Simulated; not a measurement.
```json
{"subject": "GaAs (F-43m): relaxing the cell for a phonon run", "lattice_ang": [[0.0, 2.8727, 2.8727], [2.8727, 0.0, 2.8727], [2.8727, 2.8727, 0.0]], "atoms": [["Ga", 0.0, 0.0, 0.0], ["As", 0.25, 0.25, 0.25]], "method": "DFT PBE, scalar-relativistic, plane waves, PAW", "program": "unnamed code", "settings_of_one_run": "cutoff 420 eV, 12×12×12 k-mesh, Gaussian occupations, smearing width 0.02 eV", "cost": "3 runs, 14 s in all on 4 threads of Arm Neoverse V1, shared host (the runs of this entry)", "results": {"space_group_after_relaxation_within_0p01_a": "F-43m", "lattice_constant_a": "5.745 Å", "lattice_constant_b": "5.745 Å", "lattice_constant_c": "5.745 Å", "volume_per_atom": "23.7 Å³", "gap_on_the_k_mesh": "0.161 eV"}}
```

[Logs are printed without paths, hosts, clocks, repeated set-up lines and the standing remarks that a program may print on its own settings, such as how far it seeks lower states.]

[Hosts, paths, dates, database ids (printed as entryN), source tags and the programs' standing remarks are cut or masked in the printed files.]
